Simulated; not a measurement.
# Si_C (−2) in a 54-atom cell of SiC (F-43m), part 2 of 2

One charge state (−2) of a antisite in SiC (F-43m), run in a cell of 54 host atoms with 1 C taken out and 1 Si put in.

Plane-wave PAW DFT, r2SCAN; relaxation and single points of a defect supercell at fixed charge in a uniform background.

So far: Set-up; Relaxing the atoms, r2SCAN.

**3. Levels and charges at this geometry**

Level of this step: plane-wave PAW DFT, r2SCAN; single point of a charged defect supercell on the structure relaxed with r2SCAN.

This run also reports how far each state near the gap is spread.

File qm2.point/input.yaml:

```yaml
crystal:
  checkpoint: "../qm2.relax.run"
  host: checkpoint
total_charge: -2
basis:
  ecutwfc: 500
  xc_grid: 2
hamiltonian:
  xc: r2scan
kpoints:
  mp_grid: { grid: [2, 2, 2], shift: [0.5, 0.5, 0.5] }
scf:
  occupations: { method: fixed }
  max_iter: 100
output:
  forces: true
  eigenvalues: true
  charged_corrections:
    epsilon: 7.01
    static_epsilon: 10.34
    defect_position: [0.416667, 0.416667, 0.416667]
  eigenstates: { localisation: true }
  populations: true
  band_densities: [{ bands: [v1, v1] }, { bands: [c1, c1] }]
  write_density: true
  write_potential: true
  volumetric_format: npy
checkpoint:
  read: "../qm2.relax.run"
  write: "../qm2.point.run"
  compress: false
  write_wavefunctions: false
  write_every: 100000
```

The run is started by

```console
$ dft run input.yaml --threads 4 --pin off --max-ram 7536MiB --backend cpu --events-out ev --progress --plain --runs-dir out
```

Numbers of over 12 decimals in the logs are rounded to 6 here.

The program printed:

```text
[...]
Warning: at least one further symmetry operation maps every atom of the structure, as the run holds it, onto an atom to within 4.54e-5 (fractional), and is not used: no operation is sought that the atoms, as the run holds them, miss by more than 2.00e-5, [...]
crystal.checkpoint: the structure is that of <dir>, a `relax` run, at its step 7: its result, under r2scan at a charge of -2 e; 54 atoms read, 0 with a starting moment; crystal.structure_sha256 for this input is
[...]
Crystal: 54 atoms, lattice volume = 558.130 Å³
Basis set: ecut = 500 eV, 14163 PW (Γ), exchange–correlation on 144×144×144 points (8 copies of the dense FFT grid, shifted against one another)
Bands: 163, of which v1, the nominal top of the filled ones, is band 109 counted from 1 (108 counted from 0)
Symmetry: 1 space group operations
[...]
k-points: 4 of 8 (time reversal used)
[...]
SCF iter   1: F=—  HF=-24425.096141 eV  |F-HF|=—  |Δ(HF+E_count)|=         —  Δρ=1.29e-6  dr2=9.92e-9  dr2_τ=2.07e-10  ethr=1.44e-11  ⟨swp⟩=3.0  Hψ=1527  notcnv=0
[...]
SCF iter   2: F=-24425.096141 eV  HF=-24425.096141 eV  |F-HF|=3.11e-9  |Δ(HF+E_count)|=   4.57e-9  Δρ=8.53e-7  dr2=4.23e-9  dr2_τ=3.64e-11  ethr=4.55e-12  ⟨swp⟩=7.0  Hψ=3079  notcnv=0
SCF 1 converged in 2 iterations: F = -24425.096141 eV  dr2 = 4.23e-9
[...]
SCF converged after 2 iterations
Free energy (F): -24425.096141 eV
[...]
Internal energy: -24425.096141 eV  (E = F + TS)
E sigma→0 (E₀):  -24425.096141 eV
Fermi energy:    12.084515 eV
[...]
--- Forces (eV/Å), atoms counted from 1 ---
  atom   1  Si    -0.00151285    -0.00162357    -0.00246515
  atom   2  C      0.00048689     0.00029821     0.00021726
  [... 23 atoms left out ...]
  atom  26  C      0.00097025    -0.00118395    -0.00198440
  atom  27  Si     0.00119951     0.00489473     0.00488416
  atom  28  Si    -0.00564318    -0.00566321    -0.00439223
  atom  29  Si    -0.00403363    -0.00453322     0.00101537
  [... 2 atoms left out ...]
  atom  32  C      0.00116730    -0.00142901     0.00012050
  atom  33  Si    -0.00026058     0.00065885    -0.00066686
  [... 6 atoms left out ...]
  atom  40  C      0.00000250    -0.00092019     0.00068399
  [... 3 atoms left out ...]
  atom  44  C     -0.00092544    -0.00246539    -0.00069284
  atom  45  Si     0.00000774     0.00396342    -0.00145132
  atom  46  C     -0.00025160    -0.00029895    -0.00008464
  [... 8 atoms left out ...]
  max |Σ_I F_I| component: 3.19e-3 eV/Å
--- Charged-cell corrections in eV (Makov–Payne, q = -2.000 e, ε = 7.010 of the electrons, 10.340 with the ions) ---
[...]
E_corr1          = +1.441202  (monopole, q²α_M/2εL)
  F Makov-Payne    = n/a  (the rows are of the electrons' constant alone; dft place-levels tells what screens the charge)
[...]
--- Band table (eV) ---
[...]
[... further k-points left out ...]
--- Löwdin populations: 54 sites ---
  site symbol       q [e]
     0     Si      2.9382
     1      C      5.0527
  [... 23 atoms left out ...]
    25      C      5.0478
    26     Si      3.1753
    27     Si      4.2337
    28     Si      3.1707
  [... 2 atoms left out ...]
    31      C      5.0440
    32     Si      3.1707
  [... 6 atoms left out ...]
    39      C      5.0440
  [... 3 atoms left out ...]
    43      C      5.0441
    44     Si      3.1707
    45      C      5.0475
  [... 8 atoms left out ...]
  spilling = 0.011787 (of n_electrons = 218.000000)
--- Band densities, each state counted as filled ---
  window                                       electrons  max residual (eV)  cut levels
  bands: [v1, v1]                               2.000000             1.2e-9           0
  bands: [c1, c1]                               2.000000             2.2e-5           1
```

It took 25 s on 4 threads of Arm Neoverse V1, shared host; peak memory 2.4 GiB.

From eigenstates.tsv, first k-point; energies on the run's zero. The participation number counts the atoms that a state is spread over, of 54; bands count from 0.

| spin | band | energy (eV) | occupation | participation | largest share on | share |
| --- | --- | --- | --- | --- | --- | --- |
| both | 103 | 9.092 | 2.00 | 31.4 | C52 | 0.05 |
| both | 104 | 9.092 | 2.00 | 31.4 | C6 | 0.05 |
| both | 105 | 9.607 | 2.00 | 10.1 | Si28 | 0.23 |
| both | 106 | 10.105 | 2.00 | 10.9 | Si28 | 0.21 |
| both | 107 | 10.105 | 2.00 | 10.9 | Si28 | 0.21 |
| both | 108 | 12.085 | 2.00 | 47.6 | Si27 | 0.05 |
| both | 109 | 12.246 | 0.00 | 49.5 | Si19 | 0.03 |
| both | 110 | 12.247 | 0.00 | 49.5 | Si3 | 0.03 |
| both | 111 | 12.933 | 0.00 | 46.6 | Si27 | 0.04 |
| both | 112 | 13.003 | 0.00 | 48.8 | Si28 | 0.04 |
| both | 113 | 13.003 | 0.00 | 48.8 | Si28 | 0.04 |

Under r2SCAN at the first k-point of a 2×2×2 shifted mesh, the highest filled state is spread over 48 of 54 atoms, and the lowest empty one, 0.16 eV above it, is spread over 49 of 54 atoms.

Valence electrons by atom (Löwdin), nearest atoms first, with the excess over far atoms of the same element, which can also hold differences between inequivalent host sites (the log counts sites from 0):

| atom | distance from the centre (Å) | electrons | excess |
| --- | --- | --- | --- |
| Si28 | 0.01 | 4.234 | 1.304 |
| Si45 | 2.12 | 3.171 | 0.241 |
| Si33 | 2.13 | 3.171 | 0.241 |
| Si29 | 2.13 | 3.171 | 0.241 |
| Si27 | 2.15 | 3.175 | 0.245 |
| C44 | 3.12 | 5.044 | -0.001 |
| C40 | 3.13 | 5.044 | -0.001 |
| C32 | 3.13 | 5.044 | -0.001 |

Smooth density of the highest filled band in the ac plane at fractional y = 0.417, through the centre, with atoms of C and Si within 0.45 Å of it.

Ten steps, logarithmic in the rise over the least value, from '_' (0.03 × 1e-2 Å⁻³) to '@' (1.19 × 1e-2 Å⁻³), each cell a mean:
```
%%##++--++####%%##**======++**%%%%%%**==--::--++##%%
##**==::==**######++--__..==++######**==::::::--++##
++++==--==++++++++++==::..--==++**++==--====------==
++**++====++==--==**##**==----==++++++**++++==--::::
++####**======::++##%%%%**==::--==**##%%%%**==--::--
**##%%%%**------++%%@@%%##++--::--**##%%%%##++------
++**%%@@%%**++++**%%@@%%##**++++====##%%%%##++==++++
**++**####**********####**++**##%%**++**##**++++####
%%**====++++******++--======**%%@@%%**--==++++**%%%%
%%**==----==++++**++--..::==++##%%%%**--::--++**##%%
##++--------==++**##**++====++++******==::--==++**##
****++==--::--++**##%%##**++======++**++==------==++
**##%%##++::--++######%%%%##==::--**######++--....==
**##@@@@%%==--**####++**%%##**::::**%%%%%%##++..__==
**##%%@@@@**==**%%%%##++######==--**%%@@%%%%**======
****######******##%%%%########**++****####**++++****
**==----==++**##########**************====--==**####
##++--==++++********++========++******------==**##%%
##**====******++****++--..::--==++****==--==++++**##
####**==++**++==++##%%**==::----++####**====++====**
##%%%%**==++++--++%%@@@@**==----==##%%%%##==----::==
##%%%%%%**==--::==%%@@@@%%++------++##%%%%**==--==++
##%%%%%%%%**++====**%%####**++****++**######++++**##
%%##############******##******%%%%##++++**++++**%%%%
```
Columns run along a (9.2 Å), rows up along c (9.2 Å). Atoms in or near the plane, at fractional coordinates: C at (0.08, 0.08), C at (0.08, 0.42), C at (0.08, 0.76), C at (0.42, 0.08), Si at (0.42, 0.42), C at (0.42, 0.76), C at (0.75, 0.08), C at (0.75, 0.42), C at (0.75, 0.75).

Smooth density of the lowest empty band in the ac plane at fractional y = 0.417, through the centre, with atoms of C and Si within 0.45 Å of it.

Values in units of 1e-2 Å⁻³, 13 rows by 16 columns, each cell a mean:
```
0.7 0.3 0.1 0.1 0.3 0.4 0.2 0.2 0.2 0.3 0.5 0.3 0.2 0.2 0.2 0.6
0.3 0.2 0.1 0.1 0.1 0.3 0.3 0.1 0.1 0.1 0.1 0.2 0.2 0.2 0.2 0.2
0.5 0.5 0.2 0.2 0.2 0.5 0.8 0.3 0.1 0.1 0.3 0.6 0.4 0.2 0.2 0.2
0.4 0.8 0.7 0.2 0.2 0.3 0.9 0.5 0.2 0.3 0.2 0.4 0.7 0.3 0.2 0.3
0.5 0.3 0.2 0.1 0.3 0.4 0.3 0.3 0.1 0.3 0.6 0.3 0.2 0.2 0.1 0.5
0.4 0.2 0.1 0.1 0.2 0.4 0.3 0.2 0.1 0.1 0.3 0.3 0.2 0.1 0.1 0.2
0.5 0.3 0.1 0.1 0.3 0.4 0.3 0.2 0.2 0.1 0.2 0.3 0.2 0.1 0.1 0.2
0.7 1.0 0.9 0.3 0.3 0.5 0.3 0.2 0.3 0.3 0.3 0.8 0.8 0.4 0.1 0.2
0.3 0.4 0.5 0.4 0.4 0.5 0.6 0.4 0.4 0.4 0.4 0.3 0.5 0.4 0.3 0.4
0.4 0.2 0.2 0.1 0.3 0.4 0.3 0.2 0.2 0.2 0.3 0.3 0.2 0.2 0.1 0.3
0.4 0.3 0.2 0.2 0.1 0.5 0.6 0.1 0.1 0.1 0.2 0.4 0.2 0.1 0.1 0.1
0.6 0.8 0.3 0.2 0.2 0.4 1.1 0.5 0.1 0.2 0.3 0.8 0.6 0.2 0.2 0.2
0.7 0.7 0.5 0.3 0.4 0.3 0.6 0.7 0.3 0.5 0.5 0.4 0.5 0.3 0.4 0.7
```
Columns run along a (9.2 Å), rows up along c (9.2 Å). Atoms in or near the plane, at fractional coordinates: C at (0.08, 0.08), C at (0.08, 0.42), C at (0.08, 0.76), C at (0.42, 0.08), Si at (0.42, 0.42), C at (0.42, 0.76), C at (0.75, 0.08), C at (0.75, 0.42), C at (0.75, 0.75).

Electrostatic potential energy in the ac plane at fractional y = 0.417, through the centre, with atoms of C and Si within 0.45 Å of it. With pseudopotentials it is smooth inside the atoms' cores, unlike the true potential.

Ten even steps from '0' (-54 eV) to '9' (13 eV), each cell a mean:
```
57999975468999864478999864
67999987668999986568999986
88999999888999998888999998
87899999977999999888999999
52379999852489999733699999
60038988850048999830179999
84127877774137877862058878
78778875688778865687678755
57999987679999864478999864
67999998889999986568999986
88999999889999998888999998
87899999866899999888999999
52489999632379999843699999
60048999730037999830069999
84127988862026898872048878
78668877886446887787678765
57999875688888986568999864
67999986679999998667999986
88999998889999999888999998
88899999988999999988999999
63479999853699999853699999
61038999840059999830179999
84116887872037877861048878
78768875677568865687568755
```
Columns run along a (9.2 Å; values clipped at the 3rd and 97th percentile), rows up along c (9.2 Å). Atoms in or near the plane, at fractional coordinates: C at (0.08, 0.08), C at (0.08, 0.42), C at (0.08, 0.76), C at (0.42, 0.08), Si at (0.42, 0.42), C at (0.42, 0.76), C at (0.75, 0.08), C at (0.75, 0.42), C at (0.75, 0.75).

From the caveats of place-levels on the r2SCAN run of this state at a 2×2×2 shifted mesh, each cut to its opening words:

- charge −2: it parts from the run at its places by a charge that spreads by about 3 Å along one vector (1.3 Å or more is wide), by its potential at epsilon 7.01, taken for [...]
- charge −2: a band-filling correction moves a carrier to the host's band edge, which changes its energy by -1.656 eV
- charge −2: its alignment with the host at atomic sites is doubtful: the mean over the far sites moves by +0.0967 eV from their farther parts to their nearer, more than [...]

**4. Results**

```yaml
charge: −2
total_moment: none, the run has no spin polarisation
energy_gained_in_the_first_finished_relaxation_of_this_state_as_set_up: 5.65 eV, from the randomly displaced start
largest_displacement_from_the_ideal_sites: 0.26 Å
neighbours_of_si28: Si 2.13, Si 2.13, Si 2.13, Si 2.14, C 3.12, C 3.12, C 3.12, C 3.13, C 3.13, C 3.13, C 3.13, C 3.13, C 3.13, C 3.14 Å
move_of_si28_off_its_site: 0.01 Å
highest_filled_state_at_the_first_k_point: spread over 48 of 54 atoms
lowest_empty_state_at_the_first_k_point: 0.16 eV above it, spread over 49 of 54 atoms
```

In words: At charge −2 the cell relaxes by 5.65 eV from its start (a figure that depends in part on that start) in its first finished relaxation; after the last one (r2SCAN) atoms stand up to 0.26 Å from the ideal sites; at the first k-point the highest filled state is spread over 48 of 54 atoms and the lowest empty one lies 0.16 eV above it. place-levels (r2SCAN) holds charge −2 at 0 μB (lowest) and 2 μB (0.81 eV over the lowest), and puts (−1/−2) at 1.75 eV (with band filling) (no change of the lowest state) above the valence top, with a gap of 1.71 eV. The energy fell by 5.645 eV from the randomly displaced start; against the sites as typed, Si27 ends farthest off, by 0.26 Å, once the mean shift is taken out. Against a neutral run at the same places, place-levels reads the difference in charge as wide (3.01 Å where it is widest against the cell, wide from 1.31 Å); the carrier so read can be that of either run. Under r2SCAN at a 2×2×2 shifted mesh, the place-levels run that reads this state adds a band-filling term of -1.66 eV, which it does where it finds carriers beyond a band edge of the host. Keep in mind: r2SCAN makes the gap too small and tends to spread out bound carriers.

[Logs are printed without paths, hosts, clocks, repeated set-up lines and the standing remarks that a program may print on its own settings, such as how far it seeks lower states.]

[Hosts, paths, dates, database ids (printed as entryN), source tags and the programs' standing remarks are cut or masked in the printed files.]

[A defect's name tells the site on which it was built; relaxed atoms can leave that site.]

[For some hosts the program warned that the k-mesh of the response run may be too coarse for force constants and the static dielectric constant; such warnings are not shown here.]
